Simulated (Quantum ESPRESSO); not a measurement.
# Mn2N: parallel and opposed starts

Does Mn2N prefer parallel or opposed moments?

Program: Quantum ESPRESSO 7.5. Level of theory: LDA; plane waves with GBRV 1.5 LDA potentials, no spin-orbit coupling. Results are calculated unless marked as measured.

### Step 1. The structure

It takes space group Pbcn (No. 60, orthorhombic). The conventional cell has a = 4.391 Å, b = 5.623 Å, c = 4.872 Å, α = 90.00°, β = 90.00°, γ = 90.00°. Nearest to Mn lie 3 N at 1.95 to 1.98 Å. Nearest to N lie 6 Mn at 1.95 to 1.98 Å. Farther neighbours and most contacts between anions are not listed.

As a file:

```cif
data_structure
_symmetry_space_group_name_H-M 'Pbcn'
_symmetry_Int_Tables_number 60
_cell_length_a 4.3907
_cell_length_b 5.6229
_cell_length_c 4.8725
_cell_angle_alpha 90.000
_cell_angle_beta 90.000
_cell_angle_gamma 90.000
_cell_volume 120.29
loop_
_atom_site_label
_atom_site_type_symbol
_atom_site_symmetry_multiplicity
_atom_site_Wyckoff_symbol
_atom_site_fract_x
_atom_site_fract_y
_atom_site_fract_z
_atom_site_occupancy
Mn1 Mn 8 d 0.74546 0.37653 0.08237 1
N1 N 4 c 0.00000 0.37217 0.75000 1
```

The cell comes from Materials Project 2023-11-01, a database of computed structures, and need not be the stable phase.

### Step 2. Start 1: ferro ++++++++

The signs are those of the starting moments on the seeded atoms, the atoms that are given a moment.

File pw.in:

```
&CONTROL
  calculation = 'scf'
  prefix = 'pwscf'
  outdir = './tmp'
  pseudo_dir = './pseudo'
  disk_io = 'nowf'
/
&SYSTEM
  ibrav = 0
  nat = 12
  ntyp = 2
  ecutwfc = 40
  ecutrho = 280
  nbnd = 105
  occupations = 'smearing'
  smearing = 'fd'
  degauss = 0.00367493
  nspin = 2
  starting_magnetization(1) = 0.3
  starting_magnetization(2) = 0
/
&ELECTRONS
  conv_thr = 2.4d-08
  electron_maxstep = 150
  mixing_beta = 0.3
/
ATOMIC_SPECIES
Mn     54.9380 mn_lda_v1.5.uspp.F.UPF
N      14.0070 n_lda_v1.2.uspp.F.UPF
CELL_PARAMETERS angstrom
   4.3907080402    0.0000000000    0.0000000000
   0.0000000000    5.6229210903    0.0000000000
   0.0000000000    0.0000000000    4.8724692401
ATOMIC_POSITIONS crystal
Mn      0.7454643500    0.3765306000    0.0823664100
Mn      0.2454643500    0.1234694000    0.9176335900
Mn      0.7545356500    0.1234694000    0.5823664100
Mn      0.2545356500    0.3765306000    0.4176335900
Mn      0.7454643500    0.6234694000    0.5823664100
Mn      0.2454643500    0.8765306000    0.4176335900
Mn      0.7545356500    0.8765306000    0.0823664100
Mn      0.2545356500    0.6234694000    0.9176335900
N       0.0000000000    0.3721698000    0.7500000000
N       0.5000000000    0.1278302000    0.2500000000
N       0.0000000000    0.6278302000    0.2500000000
N       0.5000000000    0.8721698000    0.7500000000
K_POINTS automatic
4 4 4 0 0 0
```

Launch:

```sh
$ OMP_NUM_THREADS=1 mpirun -n 4 pw.x -nk 4 -in pw.in > pw.out
```

The log of the run:

```text
Program PWSCF v.7.5 starts

     Message from routine setup:
     using ibrav=0 with symmetry is DISCOURAGED, use correct ibrav instead

     K-points division:     npool     =       4
     Subspace diagonalization in iterative solution of the eigenvalue problem:

     G-vector sticks info
     --------------------
     sticks:   dense  smooth     PW     G-vecs:    dense   smooth      PW
     Sum        1965    1127    333                64209    27743    4529

     Using Slab Decomposition

     bravais-lattice index     =            0
     lattice parameter (alat)  =       8.2972  a.u.
     unit-cell volume          =     811.7873 (a.u.)^3
     number of atoms/cell      =           12
     number of atomic types    =            2
     number of electrons       =       140.00
     number of Kohn-Sham states=          105
     kinetic-energy cutoff     =      40.0000  Ry
     charge density cutoff     =     280.0000  Ry
     scf convergence threshold =      2.4E-08
     mixing beta               =       0.3000
     number of iterations used =            8  plain     mixing
     Exchange-correlation= SLA  PZ   NOGX NOGC
                           (   1   1   0   0   0   0   0)

     celldm(1)=   8.297236  celldm(2)=   0.000000  celldm(3)=   0.000000
     celldm(4)=   0.000000  celldm(5)=   0.000000  celldm(6)=   0.000000

     crystal axes: (cart. coord. in units of alat)
               a(1) = (   1.000000   0.000000   0.000000 )
               a(2) = (   0.000000   1.280641   0.000000 )
               a(3) = (   0.000000   0.000000   1.109723 )

     reciprocal axes: (cart. coord. in units 2 pi/alat)
               b(1) = (  1.000000  0.000000  0.000000 )
               b(2) = (  0.000000  0.780859  0.000000 )
               b(3) = (  0.000000  0.000000  0.901126 )

     PseudoPot. # 1 for Mn read from file:
     mn_lda_v1.5.uspp.F.UPF
     Pseudo is Ultrasoft + core correction, Zval = 15.0
     Generated by new atomic code, or converted to UPF format
     Using radial grid of  859 points,  6 beta functions with:
                l(1) =   0
                l(2) =   0
                l(3) =   1
                l(4) =   1
                l(5) =   2
                l(6) =   2
     Q(r) pseudized with  8 coefficients,  rinner =    0.950   0.950   0.950
                                                       0.950   0.950

     PseudoPot. # 2 for N  read from file:
     n_lda_v1.2.uspp.F.UPF
     Pseudo is Ultrasoft + core correction, Zval =  5.0
     Generated by new atomic code, or converted to UPF format
     Using radial grid of  729 points,  4 beta functions with:
                l(1) =   0
                l(2) =   0
                l(3) =   1
                l(4) =   1
     Q(r) pseudized with  8 coefficients,  rinner =    0.900   0.900   0.900

     atomic species   valence    mass     pseudopotential
     Mn               15.00    54.93800     Mn( 1.00)
     N                 5.00    14.00700     N ( 1.00)

     Starting magnetic structure
     atomic species   magnetization
     Mn              0.300
     N               0.000

      8 Sym. Ops., with inversion, found ( 6 have fractional translation)

   Cartesian axes

     site n.     atom                  positions (alat units)
         1        Mn     tau(   1) = (   0.7454643   0.4822006   0.0914039  )
         2        Mn     tau(   2) = (   0.2454643   0.1581200   1.0183190  )
         3        Mn     tau(   3) = (   0.7545357   0.1581200   0.6462653  )
         4        Mn     tau(   4) = (   0.2545357   0.4822006   0.4634576  )
         5        Mn     tau(   5) = (   0.7454643   0.7984405   0.6462653  )
         6        Mn     tau(   6) = (   0.2454643   1.1225211   0.4634576  )
         7        Mn     tau(   7) = (   0.7545357   1.1225211   0.0914039  )
         8        Mn     tau(   8) = (   0.2545357   0.7984405   1.0183190  )
         9        N      tau(   9) = (   0.0000000   0.4766159   0.8322922  )
        10        N      tau(  10) = (   0.5000000   0.1637046   0.2774307  )
        11        N      tau(  11) = (   0.0000000   0.8040251   0.2774307  )
        12        N      tau(  12) = (   0.5000000   1.1169365   0.8322922  )

     number of k points=    27  Fermi-Dirac smearing, width (Ry)=  0.0037
                       cart. coord. in units 2pi/alat
        k(    1) = (   0.0000000   0.0000000   0.0000000), wk =   0.0156250
        k(    2) = (   0.0000000   0.0000000   0.2252815), wk =   0.0312500
        k(    3) = (   0.0000000   0.0000000  -0.4505629), wk =   0.0156250
        k(    4) = (   0.0000000   0.1952147   0.0000000), wk =   0.0312500
        k(    5) = (   0.0000000   0.1952147   0.2252815), wk =   0.0625000
        [... 22 further k-points ...]

     Dense  grid:    64209 G-vectors     FFT dimensions: (  48,  60,  50)

     Smooth grid:    27743 G-vectors     FFT dimensions: (  36,  48,  40)

     Check: negative core charge=   -0.000067
     Generating pointlists ...
     new r_m :   0.1828 (alat units)  1.5164 (a.u.) for type    1
     new r_m :   0.1828 (alat units)  1.5164 (a.u.) for type    2

     Initial potential from superposition of free atoms

     starting charge     135.9994, renormalised to     140.0000
     Starting wfcs are  120 randomized atomic wfcs

     Self-consistent Calculation

     iteration #  1     ecut=    40.00 Ry     beta= 0.30
     Davidson diagonalization with overlap
     ethr =  1.00E-02,  avg # of iterations =  2.6

     total energy              =   -1767.67052447 Ry
     estimated scf accuracy    <      11.68304446 Ry

     total magnetization       =    19.13 Bohr mag/cell
     absolute magnetization    =    19.79 Bohr mag/cell

     iteration #  2     ecut=    40.00 Ry     beta= 0.30
     Davidson diagonalization with overlap
     ethr =  8.35E-03,  avg # of iterations =  2.0

     total energy              =   -1770.00412031 Ry
     estimated scf accuracy    <       1.70894781 Ry

     total magnetization       =    19.88 Bohr mag/cell
     absolute magnetization    =    21.75 Bohr mag/cell

     iteration #  3     ecut=    40.00 Ry     beta= 0.30
     Davidson diagonalization with overlap
     ethr =  1.22E-03,  avg # of iterations =  1.5

     total energy              =   -1770.35163502 Ry
     estimated scf accuracy    <       0.25327790 Ry

     total magnetization       =    19.82 Bohr mag/cell
     absolute magnetization    =    21.25 Bohr mag/cell

     [... further iterations left out ...]

     iteration # 10     ecut=    40.00 Ry     beta= 0.30
     Davidson diagonalization with overlap
     ethr =  2.85E-08,  avg # of iterations =  2.1

     total energy              =   -1770.45255753 Ry
     estimated scf accuracy    <       0.00000431 Ry

     total magnetization       =    15.31 Bohr mag/cell
     absolute magnetization    =    16.38 Bohr mag/cell

     iteration # 11     ecut=    40.00 Ry     beta= 0.30
     Davidson diagonalization with overlap
     ethr =  3.08E-09,  avg # of iterations =  1.7

     total energy              =   -1770.45255971 Ry
     estimated scf accuracy    <       0.00000040 Ry

     total magnetization       =    15.33 Bohr mag/cell
     absolute magnetization    =    16.40 Bohr mag/cell

     iteration # 12     ecut=    40.00 Ry     beta= 0.30
     Davidson diagonalization with overlap
     ethr =  2.85E-10,  avg # of iterations =  2.0

     total energy              =   -1770.45255979 Ry
     estimated scf accuracy    <       0.00000008 Ry

     total magnetization       =    15.33 Bohr mag/cell
     absolute magnetization    =    16.40 Bohr mag/cell

     iteration # 13     ecut=    40.00 Ry     beta= 0.30
     Davidson diagonalization with overlap
     ethr =  5.61E-11,  avg # of iterations =  2.0

     Magnetic moment per site  (integrated on atomic sphere of radius R)
     atom   1 (R=0.183)  charge= 12.0046  magn=  1.7570
     atom   2 (R=0.183)  charge= 12.0046  magn=  1.7570
     atom   3 (R=0.183)  charge= 12.0046  magn=  1.7570
     atom   4 (R=0.183)  charge= 12.0046  magn=  1.7570
     atom   5 (R=0.183)  charge= 12.0046  magn=  1.7570
     atom   6 (R=0.183)  charge= 12.0046  magn=  1.7570
     atom   7 (R=0.183)  charge= 12.0046  magn=  1.7570
     atom   8 (R=0.183)  charge= 12.0046  magn=  1.7570
     atom   9 (R=0.183)  charge=  4.2214  magn= -0.1001
     atom  10 (R=0.183)  charge=  4.2214  magn= -0.1001
     atom  11 (R=0.183)  charge=  4.2214  magn= -0.1001
     atom  12 (R=0.183)  charge=  4.2214  magn= -0.1001

     End of self-consistent calculation

     [... lines left out ...]
     the Fermi energy is    16.7708 ev

!    total energy              =   -1770.45255986 Ry
     estimated scf accuracy    <          5.7E-09 Ry
     smearing contrib. (-TS)   =      -0.00621425 Ry
     internal energy E=F+TS    =   -1770.44634562 Ry

     The total energy is F=E-TS. E is the sum of the following terms:
     one-electron contribution =    -731.19224996 Ry
     hartree contribution      =     444.31322318 Ry
     xc contribution           =    -231.30236122 Ry
     ewald contribution        =   -1252.26495761 Ry

     total magnetization       =    15.33 Bohr mag/cell
     absolute magnetization    =    16.39 Bohr mag/cell

     convergence has been achieved in  13 iterations

=------------------------------------------------------------------------------=
   JOB DONE.
=------------------------------------------------------------------------------=
```

Elapsed: 2.6 min, on 4 MPI ranks of Arm Neoverse V1, shared host; peak memory 0.88 GiB; 10 min of CPU time.

Spin moment in the atom's sphere by atom:

| atom | spin moment in the atom's sphere (μB) |
| --- | --- |
| Mn1 | 1.76 |
| Mn2 | 1.76 |
| Mn3 | 1.76 |
| Mn4 | 1.76 |
| Mn5 | 1.76 |
| Mn6 | 1.76 |
| Mn7 | 1.76 |
| Mn8 | 1.76 |
| N9 | -0.10 |
| N10 | -0.10 |
| N11 | -0.10 |
| N12 | -0.10 |

Numbers from this step:

* smearing term TS: 0.08455 eV
* magnetization: 15.33 μB
* absolute magnetization: 16.39 μB
* final state: ferromagnetic

Spin density in the ac plane at fractional y = 0.123, with atoms of Mn and N within 0.2 Å of it.

Ten even steps from '_' (-0.1 e/Å³) to '@' (3.1 e/Å³), each cell a mean:
```
__..++@@##::________________
__..==%%##::________________
____..----..________________
____________________..______
__________________::==::..__
________________..==@@##--__
________________..==%%%%--__
__________________..----..__
____________________________
____________________________
____________________________
____________________________
____________________________
______..____________________
____::==::..________________
```
Columns run along a (4.4 Å), rows up along c (4.9 Å). Atoms in or near the plane, at fractional coordinates: Mn at (0.25, 0.92), Mn at (0.75, 0.58), N at (0.50, 0.25).

Valence density in the ac plane at fractional y = 0.123, with atoms of Mn and N within 0.2 Å of it. It is the smooth field of the valence electrons, not physical close to the nuclei.

Ten steps, logarithmic in the rise over the least value, from '0' (0 e/Å³) to '9' (17 e/Å³), each cell a mean:
```
25999731000000
25899731000000
13687521011111
11233211134321
11111001368852
10000001589973
10000001489973
10000112368752
00011233334321
00012455532100
00012566642000
00012566642000
00112355431000
01344333221000
13687521110000
```
Columns run along a (4.4 Å), rows up along c (4.9 Å). Atoms in or near the plane, at fractional coordinates: Mn at (0.25, 0.92), Mn at (0.75, 0.58), N at (0.50, 0.25).

(Continued in part 2 of 2.)

[Logs and program files are shortened in this print: banners, set-up blocks, solver, clock and traceback lines can be left out without a mark of their own.]

[Logs are printed without paths, hosts, clocks, repeated set-up lines and the standing remarks that a program may print on its own settings, such as how far it seeks lower states.]

[Hosts, paths, dates, database ids (printed as entryN), source tags and the programs' standing remarks are cut or masked in the printed files.]

[Where a cell is said to come from a database of computed structures, the database is the Materials Project.]
